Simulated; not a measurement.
# The vacancy V_O in CaO (Fm-3m) at charge −1, part 2 of 2

Wanted: the geometry of V_O at charge −1 in CaO (Fm-3m), and the states that it brings. We take a cell of 54 host atoms with 1 O taken out.

Plane-wave PAW DFT, r2SCAN; relaxation and single points of a defect supercell at fixed charge in a uniform background.

So far: Starting point; Relaxation, r2SCAN.

## (3) Single point

Level of this step: plane-wave PAW DFT, r2SCAN; single point of a charged defect supercell on the structure relaxed with r2SCAN; PAW set soft_1.

Defect states can disperse in a cell of this size, so the energy is taken again at a 2×2×2 shifted mesh, on the relaxed structure. This run also reports how far each state near the gap is spread, and the spin density at the nuclei.

The sampling is now a 2×2×2 shifted mesh.

qm1_M1.point/input.yaml

```yaml
crystal:
  checkpoint: "../qm1_M1.relax.run"
  host: checkpoint
total_charge: -1
basis:
  ecutwfc: 500
  xc_grid: 2
hamiltonian:
  xc: r2scan
  pseudopotentials: { kind: paw, paw: { folder: soft_1 } }
kpoints:
  mp_grid: { grid: [2, 2, 2], shift: [0.5, 0.5, 0.5] }
magnetization:
  spin_polarized: true
  initial_magnetization: 1
  spin_locking: { lock_magnetization: hard }
scf:
  occupations: { method: fermi_dirac, width: 0.01 }
  max_iter: 80
output:
  forces: true
  eigenvalues: true
  charged_corrections:
    epsilon: 3.85
    static_epsilon: 16.67
    defect_position: [0.5, 0.5, 0.5]
  eigenstates: { localisation: true }
  populations: true
  efg: {}
checkpoint:
  read: "../qm1_M1.relax.run"
  write: "../qm1_M1.point.run"
  compress: false
  write_wavefunctions: false
  write_every: 100000
```

The run is started by

```
dft run input.yaml --threads 4 --pin off --max-ram 15073MiB --backend cpu --events-out ev --progress --plain --runs-dir out
```

Numbers of over 12 decimals in the logs are rounded to 6 here.

What it wrote:

```text
[...]
crystal.checkpoint: the structure is that of <dir>, a `relax` run, at its step 8: its result, under r2scan at a charge of -1 e; 53 atoms read, 0 with a starting moment; crystal.structure_sha256 for this input is
[...]
Crystal: 53 atoms, lattice volume = 679.343 Å³
Basis set: ecut = 500 eV, 17153 PW (Γ), exchange–correlation on 144×144×144 points (8 copies of the dense FFT grid, shifted against one another)
Bands: 267, of which v1, the nominal top of the filled ones, is band 214 counted from 1 (213 counted from 0)
Symmetry: 1 space group operations
[...]
k-points: 4 of 8 (time reversal used)
[...]
Stability of the state it starts from, as read at its close in the collinear treatment: not read, because the mixer in use, unlike msr1, does not test its closes by its own steps (another_mixer); its run was given moments
Starting moments: Σ|m| = 1 μB on 53 of 53 sites; this step starts from the density that it was given
[...]
SCF iter  10: F=-64051.653252 eV  HF=-64051.653252 eV  |F-HF|=5.60e-9  |Δ(HF+E_count)|=   1.17e-8  Δρ=8.85e-7 (↑8.63e-7 ↓8.85e-7)  dr2=1.10e-8  dr2_τ=3.68e-10  dr2_m=7.39e-11  M=1.000 μB ∫|m|=1.122 μB  ethr=7.64e-12  ⟨swp⟩=3.0  Hψ=4093  notcnv=0
SCF 1 converged in 10 iterations: F = -64051.653252 eV  dr2 = 1.10e-8
[...]
this state was not tested for a lower state beside it, because the mixer in use, unlike msr1, does not test its closes by its own steps (another_mixer; see scf.mixing.algorithm and scf.lower_state_search)
SCF converged after 10 iterations
Magnetization: 1.0000 μB (214.0000 up, 213.0000 down)
Absolute magnetization: 1.1236 μB (∫|ρ↑−ρ↓|, with the PAW one-centre terms)
[...]
Per-site moments (μB) at R_I (Å): [(0.014554, 0.956641), (-0.000671157, 0.957954), (0.014048, 0.959552), [... 50 left out ...]
Free energy (F): -64051.653252 eV
[...]
Internal energy: -64051.649755 eV  (E = F + TS)
E sigma→0 (E₀):  -64051.651503 eV
Entropy (-TS):   -0.003498 eV (-0.066 meV/atom)
Fermi energy:    12.901323 (↑ 13.011506, ↓ 12.327146) eV
[...]
--- Forces (eV/Å), atoms counted from 1 ---
  atom   1  Ca    -0.02981673    -0.02656529     0.05446402
  atom   2  O      0.02556034     0.02450275    -0.04745656
  [... 7 atoms left out ...]
  atom  10  O     -0.00574980     0.05264116    -0.03815220
  [... 5 atoms left out ...]
  atom  16  O      0.01899108    -0.02501977     0.02952954
  [... 9 atoms left out ...]
  atom  26  O     -0.03677933    -0.03340125     0.05029439
  [... 1 atom left out ...]
  atom  28  Ca     0.02914752     0.03327238     0.03338544
  [... 2 atoms left out ...]
  atom  31  O     -0.04818016     0.01370990     0.03288257
  atom  32  Ca     0.02427015     0.04661698     0.03147242
  [... 1 atom left out ...]
  atom  34  Ca    -0.00472922    -0.08327642    -0.00835064
  [... 9 atoms left out ...]
  atom  44  Ca     0.05637775     0.02298200     0.02308706
  [... 1 atom left out ...]
  atom  46  Ca    -0.08225564     0.00050793    -0.01074916
  [... 3 atoms left out ...]
  atom  50  Ca     0.01490685     0.01111803    -0.12388224
  [... 3 atoms left out ...]
  max |Σ_I F_I| component: 3.36e-2 eV/Å
--- PAW observables at the nuclei: V_zz in 10²¹ V/m², potentials from the cell's mean, atoms counted from 1 ---
  [... 18 lines on atoms farther from the defect left out ...]
  atom  10  O  V_zz =    +0.088772   η = 0.2080   by run symmetry: allowed
            electrostatic potential = -625.907148 V   contact ρ = 2154.982193 e/Å³   contact ρ_s (e/Å³): all electrons -0.012711, valence -0.018085
  [... 10 lines on atoms farther from the defect left out ...]
  atom  16  O  V_zz =    +0.088641   η = 0.9843   by run symmetry: allowed
[...]
atom  26  O  V_zz =    +0.065015   η = 0.4170   by run symmetry: allowed
[...]
atom  28  Ca V_zz =    +0.734794   η = 0.0026   by run symmetry: allowed
[...]
atom  31  O  V_zz =    +0.040036   η = 0.2409   by run symmetry: allowed
[...]
atom  32  Ca V_zz =    +0.899813   η = 0.0620   by run symmetry: allowed
[...]
atom  34  Ca V_zz =    +0.823457   η = 0.1133   by run symmetry: allowed
[...]
atom  44  Ca V_zz =    +0.881596   η = 0.0583   by run symmetry: allowed
[...]
atom  46  Ca V_zz =    +0.830595   η = 0.1104   by run symmetry: allowed
[...]
atom  50  Ca V_zz =    +0.836617   η = 0.0220   by run symmetry: allowed
[...]
--- Charged-cell corrections in eV (Makov–Payne, q = -1.000 e, ε = 3.850 of the electrons, 16.670 with the ions) ---
[...]
E_corr1          = +0.614428  (monopole, q²α_M/2εL)
  F Makov-Payne    = n/a  (the rows are of the electrons' constant alone; dft place-levels tells what screens the charge)
[...]
--- Band table (eV; the first three rows and the last of 8) ---
[...]
[... further k-points left out ...]
--- Löwdin populations: 53 sites ---
  site symbol       q [e]    m [muB]
     0     Ca      8.3241     0.0009
     1      O      7.3784    -0.0018
  [... 7 atoms left out ...]
     9      O      7.3855    -0.0021
  [... 5 atoms left out ...]
    15      O      7.3853    -0.0018
  [... 9 atoms left out ...]
    25      O      7.3852    -0.0021
  [... 1 atom left out ...]
    27     Ca      8.4674     0.0022
  [... 2 atoms left out ...]
    30      O      7.3853    -0.0019
    31     Ca      8.4652     0.0009
  [... 1 atom left out ...]
    33     Ca      8.4675     0.0018
  [... 9 atoms left out ...]
    43     Ca      8.4650     0.0008
  [... 1 atom left out ...]
    45     Ca      8.4675     0.0017
  [... 3 atoms left out ...]
    49     Ca      8.4631     0.0006
  [... 3 atoms left out ...]
  spilling = 0.022116 (of n_electrons = 427.000000)
```

The job ended after 3.2 min (4 threads of Arm Neoverse V2, shared host; peak memory 4.8 GiB; 12 min of CPU time).

In the SCF lines HF is the Harris–Foulkes energy and dr2 the Hartree energy of the density residual, in eV; the loop may stop once dr2 is under the threshold and the program's other checks hold. Hψ counts applications of the Hamiltonian.

Under r2SCAN at a 2×2×2 shifted mesh the largest force component on this structure is 0.12 eV/Å, so it isn't at rest in these settings.

From eigenstates.tsv, first k-point; energies on the run's zero. The participation number counts the atoms that a state is spread over, of 53; bands count from 0.

```
spin  band  energy (eV)  occupation  participation  largest share on  share
down   207        7.934        1.00           23.5                O8   0.06
down   208        7.940        1.00           22.3                O8   0.07
down   209        8.056        1.00           26.6                O8   0.06
down   210        8.195        1.00           26.5               O51   0.05
down   211        8.195        1.00           26.7               O20   0.05
down   212       11.802        1.00            8.1              Ca34   0.14
down   213       13.058        0.00           45.6              Ca28   0.03
down   214       13.075        0.00           46.0              Ca42   0.03
down   215       13.076        0.00           45.7              Ca50   0.03
down   216       13.576        0.00           44.5              Ca15   0.03
down   217       13.585        0.00           44.7              Ca11   0.03
  up   208        7.940        1.00           22.3                O8   0.07
  up   209        8.055        1.00           26.6                O8   0.06
  up   210        8.196        1.00           26.6               O51   0.05
  up   211        8.197        1.00           26.8               O20   0.05
  up   212       11.785        1.00            8.1              Ca28   0.14
  up   213       13.002        0.72           45.6              Ca28   0.03
  up   214       13.029        0.15           46.0              Ca44   0.03
  up   215       13.030        0.13           45.8              Ca32   0.03
  up   216       13.522        0.00           44.5              Ca15   0.03
  up   217       13.539        0.00           44.5              Ca11   0.03
  up   218       13.541        0.00           44.9               Ca1   0.03
```

Löwdin populations of the atoms near the centre, and their excess over far atoms of the same element, which can also hold differences between inequivalent host sites (the log counts sites from 0):

```
atom  distance from the centre (Å)  electrons  excess
Ca32                          2.35      8.465   0.141
Ca34                          2.35      8.468   0.143
Ca28                          2.36      8.467   0.143
Ca46                          2.36      8.468   0.143
Ca44                          2.36      8.465   0.141
Ca50                          2.36      8.463   0.139
 O16                          3.28      7.385   0.007
 O26                          3.29      7.385   0.006
```

The atoms' spheres hold 0.34 of the 1 μB, none over 0.02 μB.

Contact couplings A = (2/3) μ0 ge μB gN μN ρs / (2S h), for each element's most abundant magnetic isotope:

```
atom  isotope  distance from the centre (Å)  contact spin density (e/Å³)  A (MHz)
Ca23     43Ca                          5.20                      -0.0378      1.7
Ca11     43Ca                          5.19                      -0.0377      1.7
 Ca1     43Ca                          6.97                      -0.0375      1.7
Ca30     43Ca                          5.20                      -0.0367      1.6
Ca42     43Ca                          5.20                      -0.0367      1.6
Ca38     43Ca                          5.20                      -0.0366      1.6
Ca15     43Ca                          5.20                      -0.0366      1.6
 Ca3     43Ca                          5.19                      -0.0363      1.6
Ca48     43Ca                          4.03                      -0.0360      1.6
 Ca5     43Ca                          5.19                      -0.0360      1.6
```

From the caveats of place-levels on the r2SCAN run of this state at a 2×2×2 shifted mesh, each cut to its opening words:

- charge −1 (1 μB): it parts from the run at its places by a charge that spreads by about 3.9 Å along one vector (1.4 Å or more is wide), by its potential at epsilon 3.85, taken [...]
- charge −1 (1 μB): a band-filling correction moves a carrier to the host's band edge, which changes its energy by -0.364 eV
- charge −1 (1 μB): its alignment with the host at atomic sites is doubtful: the cell is too small to show whether the defect's potential has decayed: take a larger one
- charge −1 (1 μB): its moments are held at its close (magnetization.spin_locking), by a field of 0.105 eV a Bohr magneton, and its energy and levels are of the state that this [...]
- charge −1 (1 μB): flagged: stability check not made

## (4) Results

```json
{"charge": "−1", "total moment": "1.00 μB, locked in the input", "energy gained in the first finished relaxation of this state as set up": "0.71 eV, from the randomly displaced start", "largest displacement from the ideal sites": "0.04 Å", "atoms nearest to the centre": "Ca 2.35, Ca 2.35, Ca 2.36, Ca 2.36, Ca 2.36, Ca 2.36 Å", "states at the filling edge": "filled in part"}
```

In words: At charge −1 the cell relaxes by 0.71 eV from its start (a figure that depends in part on that start) in its first finished relaxation; after the last one (r2SCAN) atoms stand up to 0.04 Å from the ideal sites. place-levels (r2SCAN) holds charge −1 at 1 μB, and puts (0/−1) at 4.18 eV (with band filling) above the valence top, with a gap of 4.15 eV. The energy fell by 0.710 eV from the randomly displaced start; against the sites as typed, Ca50 ends farthest off, by 0.04 Å, once the mean shift is taken out. Against a neutral run at the same places, place-levels reads the difference in charge as wide (3.89 Å where it is widest against the cell, wide from 1.40 Å); the carrier so read can be that of either run. Under r2SCAN at a 2×2×2 shifted mesh, some levels at the filling edge are filled in part, under a smearing of 0.01 eV. Under r2SCAN at a 2×2×2 shifted mesh, the place-levels run that reads this state adds a band-filling term of -0.36 eV, which it does where it finds carriers beyond a band edge of the host. Under r2SCAN the spin or a carrier reads as spread out; as far as it is, those hyperfine couplings shrink as the cell grows and aren't those of a centre alone. Keep in mind: r2SCAN makes the gap too small and tends to spread out bound carriers; force components of up to 0.12 eV/Å remain in a run at the final settings.

[Logs are printed without paths, hosts, clocks, repeated set-up lines and the standing remarks that a program may print on its own settings, such as how far it seeks lower states.]

[Hosts, paths, dates, database ids (printed as entryN), source tags and the programs' standing remarks are cut or masked in the printed files.]

[A defect's name tells the site on which it was built; relaxed atoms can leave that site.]

[For some hosts the program warned that the k-mesh of the response run may be too coarse for force constants and the static dielectric constant; such warnings are not shown here.]
